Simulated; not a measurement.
**V_Br in LiBr (Fm-3m), charge 0**

How does the lattice of LiBr (Fm-3m) respond to V_Br at charge 0, and which states lie at the filling edge? The model is a cell of 32 host atoms with 1 Br taken out.

Calculated with an electronic-structure code; plane-wave PAW DFT, PBE; relaxation and single points of a defect supercell.

## Step 1: Set-up

The cell holds 31 atoms: 16 Li and 15 Br. Its edges and angles: a = 9.542 Å, b = 9.542 Å, c = 9.542 Å, α = 109.5°, β = 109.5°, γ = 109.5°. It derives from LiBr (space group Fm-3m). Nearest the centre at fractional (0.500, 0.500, 0.500): Li6 at 2.75 Å, Li7 at 2.75 Å, Li12 at 2.75 Å, Li10 at 2.75 Å, Li16 at 2.75 Å, Li15 at 2.75 Å, Br29 at 3.90 Å, Br18 at 3.90 Å.

Known beforehand: the electronic dielectric constant, 3.56, and the static one, 12.63, from a response run on this crystal (DFPT, PBEsol) at that run's own cell.

The cell's shortest repeat is 9.5 Å.

The total moment is held at 1 μB.

## Step 2: Relaxation, PBE

Each atom starts 0.05 Å or so off its site in a random direction: a symmetric start keeps its symmetry, and would miss off-centre moves and Jahn–Teller distortions. Forces are taken at the zone centre alone. The electron count is odd, so at least one spin is unpaired; this run locks the moment at 1 μB.

q0_M1.relax_smeared/input.yaml reads:

```yaml
crystal:
  lattice:
    - [-5.50888044, 5.50888044, 5.50888044]
    - [5.50888044, -5.50888044, 5.50888044]
    - [5.50888044, 5.50888044, -5.50888044]
  atoms:
    - { symbol: Li, position: [0.0, 0.0, 0.0] }
    - { symbol: Li, position: [0.0, 0.25, 0.75] }
    - { symbol: Li, position: [0.0, 0.5, 0.5] }
    - { symbol: Li, position: [0.0, 0.75, 0.25] }
    - { symbol: Li, position: [0.25, 0.0, 0.75] }
    - { symbol: Li, position: [0.25, 0.25, 0.5] }
    - { symbol: Li, position: [0.25, 0.5, 0.25] }
    - { symbol: Li, position: [0.25, 0.75, 0.0] }
    - { symbol: Li, position: [0.5, 0.0, 0.5] }
    - { symbol: Li, position: [0.5, 0.25, 0.25] }
    - { symbol: Li, position: [0.5, 0.5, 0.0] }
    - { symbol: Li, position: [0.5, 0.75, 0.75] }
    - { symbol: Li, position: [0.75, 0.0, 0.25] }
    - { symbol: Li, position: [0.75, 0.25, 0.0] }
    - { symbol: Li, position: [0.75, 0.5, 0.75] }
    - { symbol: Li, position: [0.75, 0.75, 0.5] }
    - { symbol: Br, position: [0.0, 0.0, 0.5] }
    - { symbol: Br, position: [0.0, 0.25, 0.25] }
    - { symbol: Br, position: [0.0, 0.5, 0.0] }
    - { symbol: Br, position: [0.0, 0.75, 0.75] }
    - { symbol: Br, position: [0.25, 0.0, 0.25] }
    - { symbol: Br, position: [0.25, 0.25, 0.0] }
    - { symbol: Br, position: [0.25, 0.5, 0.75] }
    - { symbol: Br, position: [0.25, 0.75, 0.5] }
    - { symbol: Br, position: [0.5, 0.0, 0.0] }
    - { symbol: Br, position: [0.5, 0.25, 0.75] }
    - { symbol: Br, position: [0.5, 0.5, 0.5] }
    - { symbol: Br, position: [0.5, 0.75, 0.25] }
    - { symbol: Br, position: [0.75, 0.0, 0.75] }
    - { symbol: Br, position: [0.75, 0.25, 0.5] }
    - { symbol: Br, position: [0.75, 0.5, 0.25] }
    - { symbol: Br, position: [0.75, 0.75, 0.0] }
  supercell: [1, 1, 1]
  defects: [{ vacancy: 26 }]
basis:
  ecutwfc: 420
  xc_grid: 2
hamiltonian:
  xc: pbe
kpoints:
  mp_grid: { grid: [1, 1, 1] }
magnetization:
  spin_polarized: true
  initial_magnetization: 1
  spin_locking: { lock_magnetization: hard }
scf:
  occupations: { method: fermi_dirac, width: 0.01 }
  max_iter: 100
output:
  forces: true
  charged_corrections: { epsilon: 3.56, static_epsilon: 12.63 }
relax:
  f_tol: 0.01
  max_steps: 80
  random_displacement: { amplitude: 0.05, seed: 7 }
checkpoint:
  write: "../q0_M1.relax_smeared.run"
  compress: false
  write_wavefunctions: true
  write_every: 100000
```

Command:

```sh
> dft run input.yaml --threads 4 --pin off --max-ram 7536MiB --backend cpu --events-out ev --progress --plain --runs-dir out
```

Numbers of over 12 decimals in the logs are rounded to 6 here.

What it wrote:

```text
[... repeated set-up lines and file paths are left out, and long positions are rounded to six places ...]
Engine: dft, x86_64-unknown-linux-gnu
Pseudopotentials: kind: paw
Pseudopotential: Li, paw, valence charge 3, recommended cutoff 420 eV (normal), Li.paw
Pseudopotential: Br, paw, valence charge 7, recommended cutoff 420 eV (normal), Br.paw
Functional definition: PBE
  parameter kappa = 0.804
  parameter beta = 0.066725
  exchange = pbe_x(kappa = kappa, mu = beta*pi^2/3)
  correlation = pbe_c(beta = beta)
Crystal: 31 atoms, lattice volume = 668.729 Å³
Basis set: ecut = 420 eV, 13067 PW (Γ), exchange–correlation on 128×128×128 points (8 copies of the dense FFT grid, shifted against one another)
Bands: 108, of which v1, the nominal top of the filled ones, is band 77 counted from 1 (76 counted from 0)
Symmetry: 1 space group operations
k-points: 1
Non-local potential: Li, projectors of the file, l = 0: 3, l = 1: 2, l = 2: 1
Non-local potential: Br, projectors of the file, l = 0: 2, l = 1: 2, l = 2: 2
PAW form: soft (Blöchl's): semilocal exchange-correlation on the pseudo side does not see the compensation charge
PAW one-centre angular grid: Li, 110 points (default); XC on 64 Gauss nodes
PAW one-centre angular grid: Br, 110 points (default); XC on 64 Gauss nodes
Initial density: superposition of atomic densities (chi_scale 0.1, normalization cell, long waves kept (reshape's long-wave potential 0.12 eV rms))
Starting moments: Σ|m| = 1 μB on 31 of 31 sites
Initial wavefunctions: pseudopotential atomic-orbital guess
Functional: x = pbe(κ = 0.804, μ = 0.219515), c = pbe(β = 0.066725)
iter 1 solved again at ethr=1.89e-3 eV; its pass at ethr=3.10e-3 eV (dr2=2.90e0 eV) is discarded
SCF iter   1: F=—  HF=-45068.290460 eV  |F-HF|=—  |Δ(HF+E_count)|=         —  Δρ=1.33e-2 (↑9.56e-3 ↓1.33e-2)  dr2=2.91e0  dr2_m=5.13e-2  M=1.000 μB ∫|m|=1.002 μB  β_m=0.30  ethr=1.89e-3  ⟨swp⟩=12.5  Hψ=2225  notcnv=0  defer=5
preconditioner: auto → Resta (q_TF=auto, 2.134 Å⁻¹)  ε∞=3.7  [insulator: Δε(μ)=1.940 eV  Ē_g=8.318 eV  σ=0.010 eV  W_gap=1.00  n_scr=86 (ndim 8)  ℏωp=13.7 eV  f_vac=0.000  D(μ)=0.00/eV (n_scr^D=0)  ε∞_Penn≈3.7]
spin=Collinear: Resta preconditioning applied to the charge; magnetization (m = ρ↑ − ρ↓) channel mixes plain (no charge-response kernel on spin).
SCF iter   2: F=—  HF=-45068.098891 eV  |F-HF|=—  |Δ(HF+E_count)|=   1.92e-1  Δρ=9.69e-3 (↑7.04e-3 ↓9.69e-3)  dr2=1.58e0  dr2_m=2.74e-2  M=1.000 μB ∫|m|=1.007 μB  β_m=0.65  ethr=1.89e-3  ⟨swp⟩=2.0  Hψ=266  notcnv=0  defer=26
SCF iter   3: F=—  HF=-45067.891658 eV  |F-HF|=—  |Δ(HF+E_count)|=   2.07e-1  Δρ=9.43e-4 (↑9.38e-4 ↓9.43e-4)  dr2=3.65e-2  dr2_m=2.67e-5  M=1.000 μB ∫|m|=1.037 μB  β_m=0.82  ethr=1.03e-3  ⟨swp⟩=2.5  Hψ=282  notcnv=0  defer=46
SCF iter   4: F=—  HF=-45067.914050 eV  |F-HF|=—  |Δ(HF+E_count)|=   2.24e-2  Δρ=1.81e-4 (↑1.67e-4 ↓1.81e-4)  dr2=1.23e-3  dr2_m=4.57e-6  M=1.000 μB ∫|m|=1.035 μB  β_m=0.91  ethr=2.39e-5  ⟨swp⟩=4.0  Hψ=287  notcnv=0  defer=48
SCF iter   5: F=—  HF=-45067.916326 eV  |F-HF|=—  |Δ(HF+E_count)|=   2.28e-3  Δρ=4.95e-5 (↑4.34e-5 ↓4.95e-5)  dr2=8.09e-5  dr2_m=5.54e-7  M=1.000 μB ∫|m|=1.035 μB  β_m=0.96  ethr=8.02e-7  ⟨swp⟩=2.5  Hψ=324  notcnv=0  defer=48
SCF iter   6: F=—  HF=-45067.916162 eV  |F-HF|=—  |Δ(HF+E_count)|=   1.64e-4  Δρ=7.66e-6 (↑7.66e-6 ↓7.65e-6)  dr2=1.60e-6  dr2_m=3.78e-8  M=1.000 μB ∫|m|=1.036 μB  β_m=0.98  ethr=1.63e-9  ⟨swp⟩=3.5  Hψ=828  notcnv=0
SCF iter   7: F=-45067.916157 eV  HF=-45067.916157 eV  |F-HF|=2.28e-8  |Δ(HF+E_count)|=   5.37e-6  Δρ=1.81e-6 (↑1.81e-6 ↓1.69e-6)  dr2=1.33e-7  dr2_m=3.09e-10  M=1.000 μB ∫|m|=1.036 μB  ethr=1.05e-9  ⟨swp⟩=4.0  Hψ=526  notcnv=0
SCF 1 converged in 7 iterations: F = -45067.916157 eV  dr2 = 1.33e-7
  greatest PAW one-centre occupation: 1.000 electrons in one spin orbital (limit 2), on the Li atom at site 12 (counted from 0), in its partial waves of l = 0
relax step   1: F+E_penalty+E_count = -45067.91615668 eV  Δ(F+E_penalty+E_count) = +0.000e0 eV  max|allowed force component| = 1.501e-1 eV/Å  Δτ_max = 0.0000 Å  (7 SCF iters, dr2 threshold 2.50e-6 eV, accepted)
[... the SCF cycles and remarks between the steps are left out from here to the last step ...]
relax step   2: F+E_penalty+E_count = -45067.79936343 eV  Δ(F+E_penalty+E_count) = +1.168e-1 eV  max|allowed force component| = 3.179e-1 eV/Å  Δτ_max = 0.1921 Å  (7 SCF iters, dr2 threshold 1.41e-6 eV, rejected (line search))
SCF iter   1: F=—  HF=-45067.971773 eV  |F-HF|=—  |Δ(HF+E_count)|=         —  Δρ=3.08e-3 (↑2.21e-3 ↓3.08e-3)  dr2=1.15e-1  dr2_m=1.82e-3  M=1.000 μB ∫|m|=1.052 μB  β_m=0.30  ethr=5.13e-4  ⟨swp⟩=6.5  Hψ=738  notcnv=0  defer=41
SCF iter   2: F=—  HF=-45067.981803 eV  |F-HF|=—  |Δ(HF+E_count)|=   1.00e-2  Δρ=2.22e-3 (↑1.57e-3 ↓2.22e-3)  dr2=5.70e-2  dr2_m=9.98e-4  M=1.000 μB ∫|m|=1.048 μB  β_m=0.65  ethr=7.52e-5  ⟨swp⟩=2.0  Hψ=308  notcnv=0  defer=48
SCF iter   3: F=—  HF=-45067.998556 eV  |F-HF|=—  |Δ(HF+E_count)|=   1.68e-2  Δρ=1.89e-4 (↑1.52e-4 ↓1.89e-4)  dr2=8.42e-4  dr2_m=7.29e-6  M=1.000 μB ∫|m|=1.040 μB  β_m=0.73  ethr=3.72e-5  ⟨swp⟩=2.5  Hψ=299  notcnv=0  defer=48
SCF iter   4: F=—  HF=-45067.998346 eV  |F-HF|=—  |Δ(HF+E_count)|=   2.10e-4  Δρ=4.74e-5 (↑4.09e-5 ↓4.74e-5)  dr2=5.39e-5  dr2_m=4.87e-7  M=1.000 μB ∫|m|=1.039 μB  β_m=0.85  ethr=5.50e-7  ⟨swp⟩=2.5  Hψ=271  notcnv=0  defer=48
SCF iter   5: F=—  HF=-45067.998778 eV  |F-HF|=—  |Δ(HF+E_count)|=   4.32e-4  Δρ=1.07e-5 (↑9.56e-6 ↓1.07e-5)  dr2=3.39e-6  dr2_m=2.25e-8  M=1.000 μB ∫|m|=1.039 μB  β_m=0.92  ethr=3.52e-8  ⟨swp⟩=2.5  Hψ=292  notcnv=0  defer=48
SCF iter   6: F=—  HF=-45067.998779 eV  |F-HF|=—  |Δ(HF+E_count)|=   1.23e-6  Δρ=1.84e-6 (↑1.77e-6 ↓1.84e-6)  dr2=1.33e-7  dr2_m=8.08e-10  M=1.000 μB ∫|m|=1.039 μB  β_m=0.96  ethr=2.22e-9  ⟨swp⟩=2.0  Hψ=280  notcnv=0  defer=48
SCF iter   7: F=-45067.998779 eV  HF=-45067.998779 eV  |F-HF|=1.26e-9  |Δ(HF+E_count)|=   1.53e-8  Δρ=3.16e-7 (↑3.16e-7 ↓3.12e-7)  dr2=3.69e-9  dr2_m=9.07e-11  M=1.000 μB ∫|m|=1.039 μB  ethr=6.54e-11  ⟨swp⟩=4.0  Hψ=598  notcnv=0
SCF 3 converged in 7 iterations: F = -45067.998779 eV  dr2 = 3.69e-9
relax step   3: F+E_penalty+E_count = -45067.99877883 eV  Δ(F+E_penalty+E_count) = -8.262e-2 eV  max|allowed force component| = 7.328e-3 eV/Å  Δτ_max = 0.0804 Å  (7 SCF iters, accepted)
NSCF: frozen V_eff on 1 k-points
the band table was solved once a step of the walk had ended and its energy, with any forces and stress, was formed, with the checks that follow a solve (1354 applications of the Hamiltonian). They found nothing against the state; [...]
SCF converged after 7 iterations
Stability checked in part: among states of this total moment the steps that led to this state did not find it unstable. No probe was made; neither looks for a lower state of another moment (fixed_total_moment; see scf.lower_state_search)
Magnetization: 1.0000 μB (77.0000 up, 76.0000 down)
Absolute magnetization: 1.0416 μB (∫|ρ↑−ρ↓|, with the PAW one-centre terms)
Spin contamination: 0.0010 ħ² per cell (⟨S²⟩ above its minimum at these occupations)
Per-site moments (μB) at R_I (Å): [(0.000388974, 1.135160), (0.0072473, 1.135763), (0.000388217, 1.133517), [... 28 left out ...]
Free energy (F): -45067.998779 eV
Harris-Foulkes:  -45067.998779 eV  (|F-HF|=1.26e-9)
Internal energy: -45067.998779 eV  (E = F + TS)
E sigma→0 (E₀):  -45067.998779 eV
Fermi energy:    5.510744 (↑ 6.083715, ↓ 3.727774) eV
--- Per-component energies (eV) ---
  E_band       = -1675.399272
  E_kinetic    = 2354.502283
  E_local      = -5154.031544  (includes V_loc(G=0)·N_el)
  E_nonlocal   = 523.526720
  E_hartree    = 1382.501889
  E_xc         = -4148.418231
  E_vxc        = -1786.567277  (∫ρ·V_xc dr)
  E_paw        = -34035.379129  (= ΣΔE_a)
  E_vpaw       = -377.834055  (= ΣTr[D̂ρ^β])
  E_aug_tail   = 0.000021  (compensation charges beyond the density's cutoff)
  E_ewald      = -5990.700787
  E_smearing   = -0.000000  (= −TS)
  E_closure    = 0.000000  (closes the sum)
  Σ components = -45067.998779   (vs F -45067.998779, Δ=0.00e0)
--- Forces (eV/Å), atoms counted from 1 ---
  atom   1  Li    -0.00012428     0.00303361     0.00263698
  atom   2  Li    -0.00140116    -0.00119248     0.00116591
  atom   3  Li    -0.00140120     0.00053704     0.00358579
  atom   4  Li     0.00444010     0.00109446    -0.00119781
  atom   5  Li     0.00184916    -0.00019061     0.00257237
  atom   6  Li    -0.00174024    -0.00131403     0.00046596
  atom   7  Li     0.00293084    -0.00101785    -0.00008169
  atom   8  Li    -0.00123324     0.00208295    -0.00139759
  atom   9  Li     0.00166667    -0.00167189    -0.00513532
  atom  10  Li     0.00732806    -0.00116226    -0.00023875
  atom  11  Li    -0.00095379    -0.00121623    -0.00216459
  atom  12  Li    -0.00042030     0.00212989     0.00044406
  atom  13  Li     0.00631285    -0.00183546     0.00022958
  atom  14  Li     0.00177877     0.00004784    -0.00572770
  atom  15  Li    -0.00239841    -0.00084263    -0.00090576
  atom  16  Li     0.00031393    -0.00145424     0.00042975
  atom  17  Br    -0.00159083     0.00139906    -0.00467037
  atom  18  Br     0.00114108     0.00446635    -0.00008414
  atom  19  Br    -0.00336266    -0.00079442     0.00060530
  atom  20  Br     0.00214505     0.00022520     0.00385004
  atom  21  Br     0.00052634     0.00183356     0.00308873
  atom  22  Br    -0.00218646     0.00050864     0.00158622
  atom  23  Br    -0.00431178    -0.00180771    -0.00304946
  atom  24  Br    -0.00193024    -0.00005258     0.00501774
  atom  25  Br    -0.00126396     0.00355775     0.00030381
  atom  26  Br     0.00010658    -0.00245111     0.00389223
  atom  27  Br    -0.00336739    -0.00219915    -0.00162026
  atom  28  Br    -0.00111047     0.00215615    -0.00171470
  atom  29  Br    -0.00208793     0.00204841    -0.00222046
  atom  30  Br    -0.00265921    -0.00255879    -0.00029020
  atom  31  Br     0.00300462    -0.00335532     0.00062965
  max |Σ_I F_I| component: 5.32e-6 eV/Å
--- Band table (eV) ---
  k-point 0 ↑: bands = ["-42.8234", "-42.8224", "-42.8217", "-42.8215", [... 100 left out ...] "10.4098", "10.4107", "10.4133", "10.4143"]
  k-point 0 ↓: bands = ["-42.8155", "-42.8145", "-42.8138", "-42.8136", [... 100 left out ...] "10.4266", "10.4276", "10.4283", "10.4297"]
--- Relaxed structure (3 steps of the walk, 2 accepted, 0 SCFs on fresh bases) ---
  F+E_penalty+E_count = -45067.99877883 eV   max|allowed force component| = 7.328e-3 eV/Å
  atoms:
    - { symbol: Li, position: [-0.002111, -0.000226, -0.000141] }
    - { symbol: Li, position: [-0.001100, 0.250017, 0.750406] }
    - { symbol: Li, position: [-0.002064, 0.499567, 0.500135] }
    - { symbol: Li, position: [-0.001030, 0.749625, 0.249677] }
    - { symbol: Li, position: [0.248200, -0.000867, 0.749586] }
    - { symbol: Li, position: [0.246192, 0.247689, 0.500613] }
    - { symbol: Li, position: [0.246400, 0.499543, 0.247679] }
    - { symbol: Li, position: [0.248735, 0.750604, 0.000242] }
    - { symbol: Li, position: [0.499212, 0.000391, 0.500034] }
    - { symbol: Li, position: [0.498663, 0.245854, 0.246101] }
    - { symbol: Li, position: [0.498825, 0.500099, 0.000525] }
    - { symbol: Li, position: [0.497928, 0.752147, 0.751982] }
    - { symbol: Li, position: [0.748969, -0.000972, 0.249522] }
    - { symbol: Li, position: [0.749375, 0.250620, -7.130887898143534e-5] }
    - { symbol: Li, position: [0.751132, 0.499834, 0.752869] }
    - { symbol: Li, position: [0.751459, 0.752719, 0.500164] }
    - { symbol: Br, position: [-0.001104, 0.000380, 0.500235] }
    - { symbol: Br, position: [0.001840, 0.251556, 0.251677] }
    - { symbol: Br, position: [-0.001223, 0.500116, 0.000368] }
    - { symbol: Br, position: [-0.005611, 0.747880, 0.748149] }
    - { symbol: Br, position: [0.250221, 0.003458, 0.251846] }
    - { symbol: Br, position: [0.250335, 0.251772, 0.003986] }
    - { symbol: Br, position: [0.250586, 0.500327, 0.748773] }
    - { symbol: Br, position: [0.250025, 0.747752, 0.500097] }
    - { symbol: Br, position: [0.498356, -0.000240, -0.000204] }
    - { symbol: Br, position: [0.498554, 0.251621, 0.748451] }
    - { symbol: Br, position: [0.498932, 0.748481, 0.252436] }
    - { symbol: Br, position: [0.746699, -0.003535, 0.748222] }
    - { symbol: Br, position: [0.746652, 0.252019, 0.500092] }
    - { symbol: Br, position: [0.746719, 0.500110, 0.252164] }
    - { symbol: Br, position: [0.746711, 0.747822, -0.003653] }
```

The job ended after 5.2 s (4 threads of Intel Xeon 6975P-C (Granite Rapids), shared host; peak memory 0.86 GiB).

The steps of the relaxation:

| step | energy less that of the first step (eV) | largest force component (eV/Å) |
| --- | --- | --- |
| 1 | 0.0000 | 0.1501 |
| 2 | 0.1168 | 0.3179 |
| 3 | -0.0826 | 0.0073 |

Relaxation step 2 was tried and not accepted.

The atoms that moved most (Å, from the sites as typed, ahead of the random displacement, the mean shift of all atoms taken out):

| atom | dx | dy | dz | length |
| --- | --- | --- | --- | --- |
| Li10 | -0.044 | 0.001 | 0.000 | 0.044 |
| Br20 | 0.002 | -0.023 | -0.024 | 0.033 |
| Br29 | 0.023 | -0.022 | 0.001 | 0.032 |
| Br30 | 0.023 | 0.000 | -0.021 | 0.031 |
| Li16 | 0.000 | 0.001 | 0.031 | 0.031 |
| Br22 | 0.022 | 0.021 | -0.002 | 0.031 |
| Li15 | 0.001 | 0.030 | -0.002 | 0.030 |
| Br27 | 0.004 | 0.023 | -0.019 | 0.030 |

Final coordinates:

```xyz
31
Lattice="-5.5089 5.5089 5.5089 5.5089 -5.5089 5.5089 5.5089 5.5089 -5.5089" Properties=species:S:1:pos:R:3 pbc="T T T"
Li    0.0096   -0.0112   -0.0121
Li    5.5173    2.7505   -2.7626
Li    5.5186   -0.0082   -0.0145
Li    5.5107   -2.7598    2.7485
Li    2.7573    5.5015   -2.7669
Li    2.7661    2.7496   -0.0371
Li    2.7590   -0.0301    2.7449
Li    2.7661   -2.7634    5.5039
Li    0.0067    5.5026   -0.0024
Li   -0.0370    2.7484    2.7457
Li    0.0099   -0.0041    5.5001
Li    5.5430    2.7421    2.7439
Li   -2.7567    5.5059    2.7460
Li   -2.7480    2.7472    5.5092
Li    2.7631    5.5318    2.7440
Li    2.7623    2.7484    5.5310
Br    2.7639    2.7476   -2.7597
Br    2.7621    0.0108    0.0095
Br    2.7638   -2.7598    2.7463
Br    8.2724   -0.0294   -0.0324
Br    0.0280    2.7468    0.0101
Br    0.0299    0.0140    2.7441
Br    5.5007    2.7491    0.0118
Br    5.4969    0.0131    2.7417
Br   -2.7478    2.7456    2.7452
Br    2.7628    5.4835    0.0095
Br    2.7654    0.0159    5.4812
Br   -0.0111    8.2548   -0.0279
Br    0.0301    5.4798    2.7466
Br    0.0306    2.7477    5.4795
Br   -0.0140   -0.0262    8.2533
```

The largest force component ends at 0.0073 eV/Å, within the tolerance of 0.01 eV/Å. The energy fell by 0.08 eV, counted from the randomly displaced start.

The atoms nearest to the centre after the run:

| atom | distance (Å) |
| --- | --- |
| Li16 | 2.777 |
| Li15 | 2.777 |
| Li7 | 2.785 |
| Li12 | 2.789 |
| Li10 | 2.791 |
| Li6 | 2.792 |
| Br20 | 3.852 |
| Br30 | 3.853 |
| Br29 | 3.854 |
| Br22 | 3.864 |
| Br27 | 3.865 |
| Br31 | 3.867 |
| Br28 | 3.868 |
| Br21 | 3.868 |
| Br26 | 3.871 |
| Br24 | 3.878 |

[end of part 1 of 2]

[Logs are printed without paths, hosts, clocks, repeated set-up lines and the standing remarks that a program may print on its own settings, such as how far it seeks lower states.]

[Hosts, paths, dates, database ids (printed as entryN), source tags and the programs' standing remarks are cut or masked in the printed files.]

[A defect's name tells the site on which it was built; relaxed atoms can leave that site.]

[For some hosts the program warned that the k-mesh of the response run may be too coarse for force constants and the static dielectric constant; such warnings are not shown here.]
